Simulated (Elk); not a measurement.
**CdS (Greenockite): optical spectrum from first principles**

Wanted: where CdS (Greenockite) starts to absorb, how strongly, and its refractive index. The cell comes from an older database entry, whose edges can differ from later determinations, mostly by under a per cent.

Calculated with Elk 11.2.3 (patched build); DFT, LDA, all-electron APW+lo, Dirac cores, scalar-relativistic bands, independent-particle optical response without local fields.

The database entry behind the starting cell differs from later determinations by our own check (about 0.35 % long), so it need not match the best structure at ambient conditions.

## Step 1: The structure

The structure is hexagonal, space group P6_3mc (No. 186). Conventional cell: a = 4.150 Å, b = 4.150 Å, c = 6.737 Å, α = 90.00°, β = 90.00°, γ = 120.00°. Cd has 4 S at 2.53 to 2.54 Å nearest. S has 4 Cd at 2.53 to 2.54 Å nearest. Farther neighbours and most contacts between anions are not listed.

## Step 2: Ground state

The self-consistent density comes first; it also tells whether there is a gap, which decides the occupations and the need for a Drude term.

This step: DFT, LDA, all-electron APW+lo, Dirac cores, scalar-relativistic bands, ground state (Elk 11.2.3 (patched build)).

Input file elk.in:

```
tasks
  0
  120

xctype
  3

nempty
  9

lorbcnd
  .true.

rgkmax
  7.0

swidth
  0.0018375

maxscl
  100

epsengy
  1e-05

sppath
  './'

avec
  7.842363417191 0.000000000000 0.000000000000
  -3.921181708595 6.791685944997 0.000000000000
  0.000000000000 0.000000000000 12.731084901604

atoms
  2
  'Cd.in'
  2
  0.666666666667 0.333333333333 0.500000000000   0.000 0.000 0.000
  0.333333333333 0.666666666667 0.000000000000   0.000 0.000 0.000
  'S.in'
  2
  0.666666666667 0.333333333333 0.875000000000   0.000 0.000 0.000
  0.333333333333 0.666666666667 0.375000000000   0.000 0.000 0.000

ngridk
  9 9 4
```

On the command line:

```bash
OMP_NUM_THREADS=4 elk
```

Numbers of over 12 decimals in the logs are rounded to 6 here.

The program printed:

```text
┌─────────────────────────┐
│ Elk code version 11.2.3 │
└─────────────────────────┘

All units are atomic (Hartree, Bohr, etc.)

┌─────────────────────────────────────────────────┐
│ Ground-state run starting from atomic densities │
└─────────────────────────────────────────────────┘

Lattice vectors :
   7.842363417       0.000000000       0.000000000
  -3.921181709       6.791685945       0.000000000
   0.000000000       0.000000000       12.73108490

Reciprocal lattice vectors :
  0.8011851750      0.4625644765      -0.000000000
   0.000000000      0.9251289530       0.000000000
   0.000000000      -0.000000000      0.4935310192

Unit cell volume      :    678.0941124
Brillouin zone volume :   0.3658049951

Muffin-tin inner radius fraction :   0.1000000000E-01

Nuclei treated as point charges

Species : 1 (Cd)
 parameters loaded from : Cd.in
 name : cadmium
 nuclear charge    :   -48.00000000
 electronic charge :    48.00000000
 atomic mass :    204912.7176
 muffin-tin radius :    2.558918287
 number of radial points in muffin-tin :    597
 inner part over the whole radius :   0.9884945642E-02
 number on inner part of muffin-tin    :    425
 approximate nuclear radius :   0.8708852602E-04
 number of mesh points to nuclear radius :    214
 atomic positions (lattice), magnetic fields (Cartesian) :
  1 :   0.00000000  0.00000000  0.00000000    0.00000000  0.00000000  0.00000000
  2 :   0.66666667  0.33333333  0.50000000    0.00000000  0.00000000  0.00000000

Species : 2 (S)
 parameters loaded from : S.in
 name : sulphur
 nuclear charge    :   -16.00000000
 electronic charge :    16.00000000
 atomic mass :    58450.91931
 muffin-tin radius :    2.165238551
 number of radial points in muffin-tin :    397
 inner part over the whole radius :   0.9748292721E-02
 number on inner part of muffin-tin    :    277
 approximate nuclear radius :   0.6195814986E-04
 number of mesh points to nuclear radius :    126
 atomic positions (lattice), magnetic fields (Cartesian) :
  1 :   0.00000000  0.00000000  0.37500000    0.00000000  0.00000000  0.00000000
  2 :   0.66666667  0.33333333  0.87500000    0.00000000  0.00000000  0.00000000

Total number of atoms per unit cell :    4
Total muffin-tin volume :    225.4168510
 ratio of muffin-tin to unit cell volume :   0.3324270877

Spin treatment :
 spin-unpolarised

Number of Bravais lattice symmetries :   24
Number of crystal symmetries         :   12
Crystal has no inversion symmetry
Complex Hermitian eigensolver will be used

k-point grid :      9     9     4
k-point offset :    0.000000000       0.000000000       0.000000000
k-point set is reduced with full crystal symmetry group
Total number of k-points :       48

Muffin-tin radius times maximum |G+k| :    7.000000000
 using average radius
Maximum |G+k| for APW functions       :    2.963491789
Maximum (1/2)|G+k|²                   :    4.391141792
Maximum |G| for potential and density :    12.00000000
Constant for pseudocharge density :    8
 order of it for each species :   15  15
 order of it for pair densities of each species (exact exchange by exxq0 0: 15) :   11   7
Radial integration step length :    1

G-vector grid sizes :     30    30    49
Number of G-vectors :    19795

Maximum angular momentum used for
 APW functions            :    8
 outer part of muffin-tin :    6
 inner part of muffin-tin :    2

Total nuclear charge    :   -128.0000000
Total core charge       :    80.00000000
Total valence charge    :    48.00000000
Total excess charge     :    0.000000000
Total electronic charge :    128.0000000

Effective Wigner radius, rₛ :    1.081426809

Number of empty states         :     36
Total number of valence states :     61
Total number of core states    :     80

Conduction state local-orbitals added automatically
Third-order local-orbitals added for an l without core states : F
Total number of local-orbitals :    240

Exchange-correlation functional :      3     0     0
 Perdew-Wang/Ceperley-Alder, Phys. Rev. B 45, 13244 (1992)
 gradient requirement :    0
 local density approximation (LDA)

Smearing type :    3
 Fermi-Dirac
Smearing width :   0.1837500000E-02
Effective electronic temperature (K) :    580.2366081

Mixing type :    3
 Broyden mixing, J. Phys. A: Math. Gen. 17, L317 (1984)

Kohn-Sham potential initialised from atomic data

┌──────────────────────────────┐
│ Self-consistent loop started │
└──────────────────────────────┘

┌─────────────────┐
│ Loop number : 1 │
└─────────────────┘

Energies :
 Fermi                       :    -0.13230014325319E-02
 sum of occupied eigenvalues :     -7175.7781503793
 electron kinetic            :      12516.254469217
 core electron kinetic       :      12117.728479166
 Coulomb                     :     -24146.731626677
 Coulomb potential           :     -19228.800792912
 nuclear-nuclear             :     -1170.4860311754
 electron-nuclear            :     -26747.162910844
 Hartree                     :      3770.9173153420
 Madelung                    :     -14532.331230221
 xc potential                :     -463.23182668357
 exchange                    :     -336.45670719053
 correlation                 :     -11.653966636211
 electron entropic           :    -0.14187994711570E-09
 total energy                :     -11978.587831287

Density of states at Fermi energy :   0.2432722683E-05
 (states/Hartree/unit cell)

Estimated indirect band gap :   0.5743910456E-01
 from k-point 1 to k-point 1
Estimated direct band gap   :   0.5743910456E-01
 at k-point 1

Charges :
 core                        :    80.00000000
 valence                     :    48.00000000
 interstitial                :    5.786283908
 muffin-tins (core leakage)
  species : 1 (Cd)
   atom 1                    :    46.39590824     (  0.3206454987E-03)
   atom 2                    :    46.39590824     (  0.3206454987E-03)
  species : 2 (S)
   atom 1                    :    14.71094981     (  0.8199844772E-04)
   atom 2                    :    14.71094981     (  0.8199844772E-04)
 total in muffin-tins        :    122.2137161
 total calculated charge     :    127.9984947
 total charge                :    128.0000000
 error                       :   0.1505304654E-02

┌─────────────────┐
│ Loop number : 2 │
└─────────────────┘

Energies :
 Fermi                       :    -0.23123405262360E-03
 sum of occupied eigenvalues :     -7175.7569990887
 electron kinetic            :      12515.733461443
 core electron kinetic       :      12117.349684916
 Coulomb                     :     -24146.822085527
 Coulomb potential           :     -19228.691611784
 nuclear-nuclear             :     -1170.4860311754
 electron-nuclear            :     -26747.449779802
 Hartree                     :      3771.1137254505
 Madelung                    :     -14532.476279635
 xc potential                :     -462.79884874724
 exchange                    :     -336.45965150344
 correlation                 :     -11.653959203290
 electron entropic           :    -0.15924563234874E-09
 total energy                :     -11979.202234791

Density of states at Fermi energy :   0.2750827247E-05
 (states/Hartree/unit cell)

Estimated indirect band gap :   0.5698494409E-01
 from k-point 1 to k-point 1
Estimated direct band gap   :   0.5698494409E-01
 at k-point 1

Charges :
 core                        :    80.00000000
 valence                     :    48.00000000
 interstitial                :    5.791244889
 muffin-tins (core leakage)
  species : 1 (Cd)
   atom 1                    :    46.40037110     (  0.3202592387E-03)
   atom 2                    :    46.40037110     (  0.3202592387E-03)
  species : 2 (S)
   atom 1                    :    14.70400645     (  0.8206902678E-04)
   atom 2                    :    14.70400645     (  0.8206902678E-04)
 total in muffin-tins        :    122.2087551
 total calculated charge     :    127.9984976
 total charge                :    128.0000000
 error                       :   0.1502363760E-02

RMS change in Kohn-Sham potential (target) :   0.1536541496     (  0.1000000000E-05)
Absolute change in total energy (target)   :   0.6144035036     (  0.1000000000E-04)

[... 13 loops left out ...]

┌──────────────────┐
│ Loop number : 16 │
└──────────────────┘

Energies :
 Fermi                       :     0.103161
 sum of occupied eigenvalues :     -7167.0952000363
 electron kinetic            :      12519.234935699
 core electron kinetic       :      12118.263102485
 Coulomb                     :     -24149.167998478
 Coulomb potential           :     -19224.879476903
 nuclear-nuclear             :     -1170.4860311754
 electron-nuclear            :     -26755.845247002
 Hartree                     :      3777.1632796994
 Madelung                    :     -14536.728260026
 xc potential                :     -461.45065883222
 exchange                    :     -336.50886569943
 correlation                 :     -11.651620549076
 electron entropic           :    -0.60206440124365E-07
 total energy                :     -11978.093549087

Density of states at Fermi energy :   0.1676518827E-02
 (states/Hartree/unit cell)

Estimated indirect band gap :   0.3326706145E-01
 from k-point 1 to k-point 1
Estimated direct band gap   :   0.3326706145E-01
 at k-point 1

Charges :
 core                        :    80.00000000
 valence                     :    48.00000000
 interstitial                :    6.028373079
 muffin-tins (core leakage)
  species : 1 (Cd)
   atom 1                    :    46.58898195     (  0.3055548786E-03)
   atom 2                    :    46.58898195     (  0.3055548786E-03)
  species : 2 (S)
   atom 1                    :    14.39683151     (  0.8194739644E-04)
   atom 2                    :    14.39683151     (  0.8194739644E-04)
 total in muffin-tins        :    121.9716269
 total calculated charge     :    127.9986372
 total charge                :    128.0000000
 error                       :   0.1362818202E-02

RMS change in Kohn-Sham potential (target) :   0.5400067218E-08 (  0.1000000000E-05)
Absolute change in total energy (target)   :   0.1387195880E-05 (  0.1000000000E-04)

Convergence targets achieved

┌──────────────────┐
│ Loop number : 17 │
└──────────────────┘

Energies :
 Fermi                       :     0.103161
 sum of occupied eigenvalues :     -7167.0952001770
 electron kinetic            :      12519.234935768
 core electron kinetic       :      12118.263102616
 Coulomb                     :     -24149.167998483
 Coulomb potential           :     -19224.879476891
 nuclear-nuclear             :     -1170.4860311754
 electron-nuclear            :     -26755.845247026
 Hartree                     :      3777.1632797179
 Madelung                    :     -14536.728260038
 xc potential                :     -461.45065905321
 exchange                    :     -336.50886570151
 correlation                 :     -11.651620549256
 electron entropic           :    -0.60206386599728E-07
 total energy                :     -11978.093549027

Density of states at Fermi energy :   0.1676517183E-02
 (states/Hartree/unit cell)

Estimated indirect band gap :   0.3326706503E-01
 from k-point 1 to k-point 1
Estimated direct band gap   :   0.3326706503E-01
 at k-point 1

Charges :
 core                        :    80.00000000
 valence                     :    48.00000000
 interstitial                :    6.028373082
 muffin-tins (core leakage)
  species : 1 (Cd)
   atom 1                    :    46.58898195     (  0.3055548791E-03)
   atom 2                    :    46.58898195     (  0.3055548791E-03)
  species : 2 (S)
   atom 1                    :    14.39683151     (  0.8194739627E-04)
   atom 2                    :    14.39683151     (  0.8194739627E-04)
 total in muffin-tins        :    121.9716269
 total calculated charge     :    127.9986372
 total charge                :    128.0000000
 error                       :   0.1362818186E-02

┌──────────────────────────────┐
│ Self-consistent loop stopped │
└──────────────────────────────┘

Warning : core states of species 1 leak from the muffin-tin :   0.3055548791E-03

Wrote STATE.OUT
```

It took 53 s on 4 threads of Arm Neoverse V1, shared host; peak memory 0.16 GiB.

Read-outs, printed or worked out from the files:

```
total energy           : -11978 Ha
Fermi energy           : 2.807 eV
DOS at the Fermi level : 6.16e-5 states/eV/cell
gap on the k-mesh      : 0.9052 eV
direct gap on the mesh : 0.9052 eV
```

There is a gap, 0.91 eV on this mesh (points off the mesh can give less), so no carriers' term is needed.

## Step 3: Independent particles

The spectrum is a sum over vertical transitions between filled and empty bands at the fixed density, so many empty bands are needed.

This step: DFT, LDA, all-electron APW+lo, Dirac cores, scalar-relativistic bands, independent-particle optical response without local fields (Elk 11.2.3 (patched build)).

Changes to elk.in since step 2:

```diff
@@ -1,4 +1,7 @@
 tasks
-  0
-  120
+  121
+
+optcomp
+  1 1
+  3 3
 
@@ -17,9 +20,7 @@
 swidth
-  0.0018375
+  0.0055124
 
-maxscl
-  100
-
-epsengy
-  1e-05
+wplot
+  400 100 0
+  0.0 0.58799
```

On the command line:

```bash
OMP_NUM_THREADS=4 elk
```

The program printed:

```text
┌─────────────────────────────────┐
│ Elk code version 11.2.3 started │
└─────────────────────────────────┘

┌────────────────────┐
│ Current task : 121 │
└────────────────────┘
Info(checkmt): changed muffin-tin radius of species 1 (Cd) from   2.6000 to   2.5589
Info(checkmt): changed muffin-tin radius of species 2 (S) from   2.2000 to   2.1652

Info(findsymcrys): atomic basis shift (lattice) :
  0.3333333333      0.6666666667      0.5000000000
See GEOMETRY.OUT for new atomic positions

Info(dielectric):
 dielectric tensor written to EPSILON_ij.OUT
 optical conductivity written to SIGMA_ij.OUT
 for components
  i = 1, j = 1
  i = 3, j = 3

┌──────────────────┐
│ Elk code stopped │
└──────────────────┘
```

Wall time 2.2 s (4 threads); peak memory 0.04 GiB.

Read-outs, printed or worked out from the files:

```
electronic dielectric constant ε∞, mean over x, y and z (by symmetry where fewer were run) : 7.353
```

The Im ε has structure finer than the step of the table below, so its rows give means over 0.5 eV, whole bins alone (the curve runs from 0 to 16.0 eV). Peaks (eV: height): E ∥ x 0.92: 2.77, 3.92: 6.47, 4.60: 6.95, 6.44: 8.62; E ∥ z 0.96: 2.87, 1.76: 3.86, 3.92: 7.68, 5.20: 10.4, 6.56: 9.47, 7.64: 7.58.

Sum at mesh points, not converged in k; values under the direct gap are tails of Lorentzian lines. The Im ε by photon energy; means over each step:

```csv
photon energy (eV),E ∥ x,E ∥ z
0.5,0.469,0.396
1.0,1.73,1.85
1.5,1.14,1.60
2.0,1.59,1.89
2.5,2.32,1.94
3.0,2.63,2.47
3.5,3.89,3.47
4.0,5.70,6.41
4.5,6.25,6.75
5.0,6.36,8.26
5.5,5.68,4.77
6.0,7.01,5.59
6.5,7.96,8.36
7.0,6.32,5.88
7.5,6.79,6.99
8.0,5.09,5.37
8.5,3.24,3.24
9.0,2.62,2.42
9.5,2.22,2.19
10.0,1.80,2.13
10.5,1.61,1.58
11.0,1.56,1.42
11.5,1.35,1.38
12.0,0.965,1.01
12.5,0.987,0.822
13.0,0.879,0.876
13.5,0.809,0.866
14.0,0.980,1.01
14.5,0.857,0.975
15.0,0.723,0.706
15.5,0.608,0.597
```

The reflectivity at normal incidence has structure finer than the step of the table below, so its rows give means over 0.5 eV, whole bins alone (the curve runs from 0 to 16.0 eV). Peaks (eV: height): E ∥ x 0.80: 24.0, 3.88: 29.3, 4.60: 29.5, 6.60: 38.0, 7.96: 46.4, 11.76: 36.8, 15.12: 20.7; E ∥ z 1.72: 24.9, 3.88: 32.3, 5.28: 41.1, 6.64: 39.9, 8.36: 49.0, 10.08: 38.6, 11.72: 36.2.

Sum at mesh points, not converged in k. Reflectivity at normal incidence against photon energy; means over each step:

```csv
photon energy (eV),E ∥ x (%),E ∥ z (%)
0.5,22.3,22.5
1.0,20.4,21.6
1.5,21.1,22.5
2.0,20.5,19.1
2.5,22.7,22.7
3.0,23.4,22.8
3.5,25.4,25.7
4.0,27.3,29.4
4.5,28.2,29.5
5.0,27.9,33.2
5.5,26.0,26.5
6.0,29.8,25.6
6.5,35.9,35.6
7.0,33.3,33.6
7.5,37.5,36.3
8.0,45.8,45.5
8.5,45.0,47.8
9.0,38.5,39.3
9.5,38.4,34.5
10.0,36.9,36.6
10.5,31.0,37.0
11.0,31.3,30.4
11.5,32.2,31.8
12.0,31.5,33.1
12.5,23.1,25.9
13.0,24.5,19.9
13.5,16.0,15.9
14.0,17.8,15.8
14.5,18.4,20.9
15.0,20.2,21.9
15.5,16.8,19.3
```

The loss function −Im 1/ε at q → 0 has structure finer than the step of the table below, so its rows give means over 0.5 eV, whole bins alone (the curve runs from 0 to 16.0 eV). Peaks (eV: height): E ∥ x 13.36: 1.33; E ∥ z 13.36: 1.23, 15.80: 1.89.

Sum at mesh points, not converged in k; values under the direct gap are tails of Lorentzian lines. Loss function −Im 1/ε at q → 0 against energy loss; means over each step:

```csv
energy loss (eV),E ∥ x,E ∥ z
0.5,0.00742,0.00614
1.0,0.0359,0.0347
1.5,0.0211,0.0252
2.0,0.0332,0.0475
2.5,0.0395,0.0316
3.0,0.0411,0.0412
3.5,0.0526,0.0440
4.0,0.0776,0.0720
4.5,0.0852,0.0793
5.0,0.112,0.0966
5.5,0.126,0.184
6.0,0.106,0.113
6.5,0.121,0.107
7.0,0.157,0.170
7.5,0.145,0.140
8.0,0.157,0.153
8.5,0.215,0.199
9.0,0.295,0.305
9.5,0.335,0.372
10.0,0.412,0.363
10.5,0.520,0.456
11.0,0.532,0.590
11.5,0.590,0.585
12.0,0.824,0.753
12.5,0.965,1.09
13.0,1.07,1.13
13.5,1.23,1.15
14.0,1.02,0.984
14.5,1.16,1.00
15.0,1.38,1.38
15.5,1.63,1.67
```

From ε follow the optical constants at some laser and lamp lines:

```csv
wavelength (nm),n x,k x,R (%) x,1/α x,n z,k z,R (%) z,1/α z
1550,2.88,0.327,24.0,378 nm,2.92,0.252,24.3,490 nm
800,2.74,0.199,21.9,320 nm,2.84,0.253,23.2,251 nm
633,2.59,0.342,20.3,147 nm,2.33,0.372,17.0,136 nm
450,2.65,0.429,21.6,83 nm,2.64,0.489,21.8,73 nm
365,2.75,0.644,24.0,45 nm,2.84,0.622,24.9,47 nm
308,2.61,1.118,26.9,22 nm,2.70,1.200,28.6,20 nm
248,2.33,1.366,28.0,14 nm,2.53,1.391,29.7,14 nm
```

Below the direct gap, k and the depth come from the tails of the Lorentzian lines, not from transitions.

Rows near the edge hang on the gap, which this functional as a rule makes too small, and phonon-assisted absorption is left out.

## Step 4: Summary of results

| Property | Result |
| --- | --- |
| electronic dielectric constant ε∞, mean over x, y and z (by symmetry where fewer were run) (independent particles) | 7.35 |

**Reading.** At this level (LDA, independent particles) CdS has a mean ε∞ = 7.35 and n = 2.88 at 1550 nm (E ∥ x). On the mesh the gap is 0.91 eV and the least direct gap 0.91 eV. The static values by axis are 7.31 (x), 7.44 (z). Excitons and phonon-assisted transitions are missing, and so are local fields; LDA gaps are as a rule too small, which pulls the onset down and ε∞ up. The sum runs over mesh points 0.23 Å⁻¹ apart with no interpolation, so peaks are partly noise of the mesh; over so small a direct gap single mesh points weigh heavily, so ε∞, n and their changes from run to run can be far off. Besides steps told in other documents, this task had 2 steps that ran out of time; those not told in a step above aren't shown.

[Machine, clock and banner lines and Python warnings are left out of the logs.]

[Logs are printed without paths, hosts, clocks, repeated set-up lines and the standing remarks that a program may print on its own settings, such as how far it seeks lower states.]

[Hosts, paths, dates, database ids (printed as entryN), source tags and the programs' standing remarks are cut or masked in the printed files.]
